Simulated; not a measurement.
# Sc_Si (+1) in a 108-atom cell of SiC (P6_3mc), part 2 of 2

One charge state (+1) of a substitutional impurity in SiC (P6_3mc), run in a cell of 108 host atoms with 1 Si taken out and 1 Sc put in.

Plane-wave PAW DFT, r2SCAN; relaxation and single points of a defect supercell at fixed charge in a uniform background.

So far. Step 2 (Geometry, r2SCAN): After 60 cycles the residual stands at 0.21, against 0.16 at cycle 31 and a least value of 0.15. The cap of 60 cycles in the input ended the loop.

**4. Single point on the relaxed structure**

Level of this step: plane-wave PAW DFT, r2SCAN; single point of a charged defect supercell on the structure relaxed with r2SCAN; PAW set soft_1.

Defect states can disperse in a cell of this size, so the energy is taken again at a 2×2×2 shifted mesh, on the relaxed structure. This run also reports how far each state near the gap is spread.

The sampling is now a 2×2×2 shifted mesh.

File qp1.point/input.yaml:

```yaml
crystal:
  checkpoint: "../qp1.relax_smeared.run"
  host: checkpoint
total_charge: 1
basis:
  ecutwfc: 500
  xc_grid: 2
hamiltonian:
  xc: r2scan
  pseudopotentials: { kind: paw, paw: { folder: soft_1 } }
kpoints:
  mp_grid: { grid: [2, 2, 2], shift: [0.5, 0.5, 0.5] }
scf:
  occupations: { method: fermi_dirac, width: 0.01 }
  max_iter: 60
output:
  forces: true
  eigenvalues: true
  charged_corrections:
    epsilon: [7.09, 7.09, 7.35]
    static_epsilon: [10.43, 10.43, 10.95]
    defect_position: [0.666667, 0.666667, 0.499722]
  eigenstates: { localisation: true }
  populations: true
  band_densities: [{ bands: [v1, v1] }, { bands: [c1, c1] }]
  write_density: true
  write_potential: true
  volumetric_format: npy
checkpoint:
  read: "../qp1.relax_smeared.run"
  write: "../qp1.point.run"
  compress: false
  write_wavefunctions: false
  write_every: 100000
```

Run with:

```bash
> dft run input.yaml --threads 4 --pin off --max-ram 15073MiB --backend cpu --events-out ev --progress --plain --runs-dir out
```

Numbers of over 12 decimals in the logs are rounded to 6 here.

The log of the run:

```text
[...]
crystal.checkpoint: the structure is that of <dir>, a `relax` run, at its step 9: its result, under r2scan at a charge of 1 e; 108 atoms read, 0 with a starting moment; crystal.structure_sha256 for this input is
[...]
Crystal: 108 atoms, lattice volume = 1116.095 Å³
Basis set: ecut = 500 eV, 28399 PW (Γ), exchange–correlation on 144×144×240 points (8 copies of the dense FFT grid, shifted against one another)
Bands: 327, of which v1, the nominal top of the filled ones, is band 219 counted from 1 (218 counted from 0)
Symmetry: 1 space group operations
[...]
k-points: 4 of 8 (time reversal used)
[...]
Stability of the state it starts from, as read at its close in the unpolarized treatment: not read negative (Ritz values of 1 − χ₀K, real part plus size of imaginary part, from 1.0 to 1.4, by its mixing steps under no symmetry)
[...]
SCF iter  11: F=-49639.738278 eV  HF=-49639.738278 eV  |F-HF|=4.81e-8  |Δ(HF+E_count)|=   9.35e-8  Δρ=1.64e-6  dr2=7.29e-8  dr2_τ=2.37e-9  ethr=2.28e-11  ⟨swp⟩=19.2  Hψ=11355  notcnv=0
SCF 1 converged in 11 iterations: F = -49639.738278 eV  dr2 = 7.29e-8
[...]
SCF converged after 11 iterations
Free energy (F): -49639.738278 eV
[...]
Internal energy: -49639.727872 eV  (E = F + TS)
E sigma→0 (E₀):  -49639.733075 eV
Entropy (-TS):   -0.010406 eV (-0.096 meV/atom)
Fermi energy:    9.448008 eV
[...]
--- Forces (eV/Å), atoms counted from 1 ---
  atom   1  Si    -0.00705126    -0.01807043    -0.02306169
  atom   2  Si    -0.02660313     0.01112273     0.04095506
  [... 2 atoms left out ...]
  atom   5  Si    -0.16607346    -0.06644080    -0.05734757
  [... 23 atoms left out ...]
  atom  29  Si     0.11254741     0.11562352     0.01500115
  [... 21 atoms left out ...]
  atom  51  Si    -0.06776183    -0.01786330     0.04693844
  [... 1 atom left out ...]
  atom  53  Si    -0.07094839     0.12473562    -0.06049676
  [... 5 atoms left out ...]
  atom  59  C     -0.16070716    -0.12193003     0.03052389
  [... 11 atoms left out ...]
  atom  71  C      0.10109347    -0.00706740    -0.11329048
  [... 17 atoms left out ...]
  atom  89  Si     0.02588861    -0.16250899    -0.01345285
  [... 11 atoms left out ...]
  atom 101  Sc     0.19466574    -0.11270968     0.21005209
  [... 2 atoms left out ...]
  atom 104  C     -0.02733661    -0.01148776    -0.04448666
  [... 2 atoms left out ...]
  atom 107  C      0.00612595     0.11800024    -0.05321422
  [... 1 atom left out ...]
  max |Σ_I F_I| component: 6.38e-2 eV/Å
[...]
F Makov-Payne    = n/a  (the rows are of the electrons' constant alone; dft place-levels tells what screens the charge)
[...]
--- Band table (eV) ---
[...]
[... further k-points left out ...]
--- Löwdin populations: 108 sites ---
  site symbol       q [e]
     0     Si      2.9248
     1     Si      2.9288
  [... 2 atoms left out ...]
     4     Si      2.9492
  [... 23 atoms left out ...]
    28     Si      2.9407
  [... 21 atoms left out ...]
    50     Si      2.9412
  [... 1 atom left out ...]
    52     Si      2.9464
  [... 5 atoms left out ...]
    58      C      4.9835
  [... 11 atoms left out ...]
    70      C      4.8760
  [... 17 atoms left out ...]
    88     Si      2.9409
  [... 11 atoms left out ...]
   100     Sc     10.0055
  [... 2 atoms left out ...]
   103      C      4.9492
  [... 2 atoms left out ...]
   106      C      4.9593
  [... 1 atom left out ...]
  spilling = 0.009938 (of n_electrons = 438.000000)
--- Band densities, each state counted as filled ---
  window                                       electrons  max residual (eV)  cut levels
  bands: [v1, v1]                               2.000000             1.9e-9           0
  bands: [c1, c1]                               2.000000             4.3e-7           0
```

It took 4.1 min on 4 threads of Arm Neoverse V1, shared host; peak memory 8.1 GiB.

Under r2SCAN at a 2×2×2 shifted mesh the largest force component on this structure is 0.22 eV/Å, so it isn't at rest in these settings.

From eigenstates.tsv, first k-point; energies on the run's zero. The participation number counts the atoms that a state is spread over, of 108; bands count from 0.

```csv
spin,band,energy (eV),occupation,participation,largest share on,share
both,213,8.866,2.00,69.7,C107,0.04
both,214,8.950,2.00,63.1,C104,0.04
both,215,8.997,2.00,67.7,C59,0.04
both,216,9.074,2.00,50.8,C107,0.07
both,217,9.145,2.00,63.2,C107,0.06
both,218,9.321,2.00,20.1,C104,0.14
both,219,9.509,0.01,12.8,C71,0.21
both,220,12.217,0.00,58.8,Sc101,0.08
both,221,12.296,0.00,88.7,Sc101,0.04
both,222,12.541,0.00,71.6,Sc101,0.06
both,223,12.567,0.00,68.6,Sc101,0.07
```

Löwdin populations of the atoms near the centre, and their excess over far atoms of the same element, which can also hold differences between inequivalent host sites (the log counts sites from 0):

```csv
atom,distance from the centre (Å),electrons,excess
Sc101,0.17,10.006,-
C59,1.99,4.983,0.014
C107,2.07,4.959,-0.010
C104,2.15,4.949,-0.021
C71,2.25,4.876,-0.094
Si89,3.04,2.941,0.008
Si29,3.06,2.941,0.008
Si53,3.08,2.946,0.013
```

Electrostatic potential energy in the ac plane at fractional y = 0.667, through the centre, with atoms of Si and C and Sc within 0.45 Å of it. With pseudopotentials it is smooth inside the atoms' cores, unlike the true potential.

Values in eV, 13 rows by 16 columns, each cell a mean:
```
-11   1  11   9  -5 -11  -5   9  11   1 -11  -9   6  11   7  -9
-28   2   6   7  -7 -29  -8   7   7   2 -26 -20   7   6   7 -19
  9   9   4   6  10   8  10   6   4   9   9   9   8   3   8  10
 13  11   7   8  12  13  12   8   7  11  13  13  10   6   9  12
 11   9   3   5  10  11  10   5   4   9  11  11   7   2   6  11
  0   8  10  10   4  -1   6  11  10   6   0   4  10  11   9   2
-17  -7   9   5 -19 -15 -14   7   6 -17 -33 -24   4  10   1 -20
-13   6  11  10  -1 -15   0  10  10   6  -7  -1  10  11   9  -8
-13   4   2   3  -1 -14  -1   4   2   2 -21 -16   5   2   5  -8
 13  12   9   9  12  13  12   9   9  12  13  13  11   8  10  13
 12   9   2   4  10  12  10   4   2   9  12  11   7   1   7  11
 10  10   8   9  10  10  10   9   8  10  10  10  10   8  10  10
-12  -3   9   8  -9 -11  -9   7   9  -2 -12 -12   3   9   4 -13
```
Columns run along a (9.2 Å; values clipped at the 3rd and 97th percentile), rows up along c (15.1 Å). Atoms in or near the plane, at fractional coordinates: Si at (0.00, 0.50), Si at (0.00, 0.00), C at (0.00, 0.87), C at (0.00, 0.37), Si at (0.32, 0.50), Si at (0.33, 0.00), C at (0.33, 0.88), C at (0.33, 0.37), Sc at (0.66, 0.50), Si at (0.67, 0.00), C at (0.67, 0.87), C at (0.67, 0.36).

Valence density in the ac plane at fractional y = 0.667, through the centre, with atoms of Si and C and Sc within 0.45 Å of it. It is the smooth field of the valence electrons, not physical close to the nuclei.

Ten steps, logarithmic in the rise over the least value, from '0' (0.1 e/Å³) to '9' (6.3 e/Å³), each cell a mean:
```
33322233333322233333322333
65320134554311235554211245
76532346776432356765422456
66543356666433456665433456
33322233333322233333322333
00123210001233210001233210
01345431002345421002454320
01345532012455431012455421
00233321001233310001233210
01122221011222110001222211
23334433233333235542233333
23444443223433379985333442
33322233333221379985212333
55311135554310135543101245
76532346766432346665322456
66543356666433456766433456
33322233333322344554322333
00123210000223211111233210
01245431001344420002344320
01345532002455431012455421
00233321001233320001333210
01223221001222211011222211
23344433223344433233344333
23444443223444443224444442
```
Columns run along a (9.2 Å), rows up along c (15.1 Å). Atoms in or near the plane, at fractional coordinates: Si at (0.00, 0.50), Si at (0.00, 0.00), C at (0.00, 0.87), C at (0.00, 0.37), Si at (0.32, 0.50), Si at (0.33, 0.00), C at (0.33, 0.88), C at (0.33, 0.37), Sc at (0.66, 0.50), Si at (0.67, 0.00), C at (0.67, 0.87), C at (0.67, 0.36).

From the caveats of place-levels on the r2SCAN run of this state at a 2×2×2 shifted mesh, each cut to its opening words:

- charge +1: it parts from the run at its places by a charge that spreads by about 1.5 Å along one vector (1.4 Å or more is wide), by the spins about the atoms, where the [...]
- charge +1: the host's ions (past the first shell or, of a walk that freed a part, those that it held) aren't shown at rest: they stand up to 0.082 Å off their sites, 1.75 [...]
- charge +1: its sublattices stand up to 0.0213 Å off the host's, which by the two runs' forces adds about +0.01 eV to its energy against the host's, and moves the band [...]

**5. Results**

| Quantity | Value |
| --- | --- |
| charge | +1 |
| total moment | none, the run has no spin polarisation |
| energy over the lowest state of this charge, uncorrected | 0.16 eV |
| energy gained in the first finished relaxation of this state as set up | 6.92 eV, from the randomly displaced start |
| largest displacement from the ideal sites | 0.36 Å |
| neighbours of Sc101 | C 2.09, C 2.12, C 2.13, C 2.14, Si 2.99, Si 3.00, Si 3.03 Å |
| move of Sc101 off its site | 0.17 Å |
| states at the filling edge | filled in part |

At charge +1 the cell relaxes by 6.92 eV from its start (a figure that depends in part on that start) in its first finished relaxation; after the last one (r2SCAN) atoms stand up to 0.36 Å from the ideal sites. place-levels (r2SCAN) holds charge +1 at 2 μB (lowest) and 0 μB (0.12 eV over the lowest), and puts (+1/0) at -0.11 eV (with band filling) above the valence top, with a gap of 2.37 eV. Another run of this charge, with another spin or start, lies 0.16 eV lower under r2SCAN at a 2×2×2 shifted mesh, a margin that sampling or further relaxation can turn. The energy fell by 6.923 eV from the randomly displaced start; against the sites as typed, C71 ends farthest off, by 0.36 Å, once the mean shift is taken out. Under r2SCAN at a 2×2×2 shifted mesh, some levels at the filling edge are filled in part, under a smearing of 0.01 eV. Fixed occupations did not converge here, and a width of 0.01 eV did. Limits: r2SCAN makes the gap too small and tends to spread out bound carriers; force components of up to 0.22 eV/Å remain in a run at the final settings.

[Logs are printed without paths, hosts, clocks, repeated set-up lines and the standing remarks that a program may print on its own settings, such as how far it seeks lower states.]

[Hosts, paths, dates, database ids (printed as entryN), source tags and the programs' standing remarks are cut or masked in the printed files.]

[A defect's name tells the site on which it was built; relaxed atoms can leave that site.]

[For some hosts the program warned that the k-mesh of the response run may be too coarse for force constants and the static dielectric constant; such warnings are not shown here.]
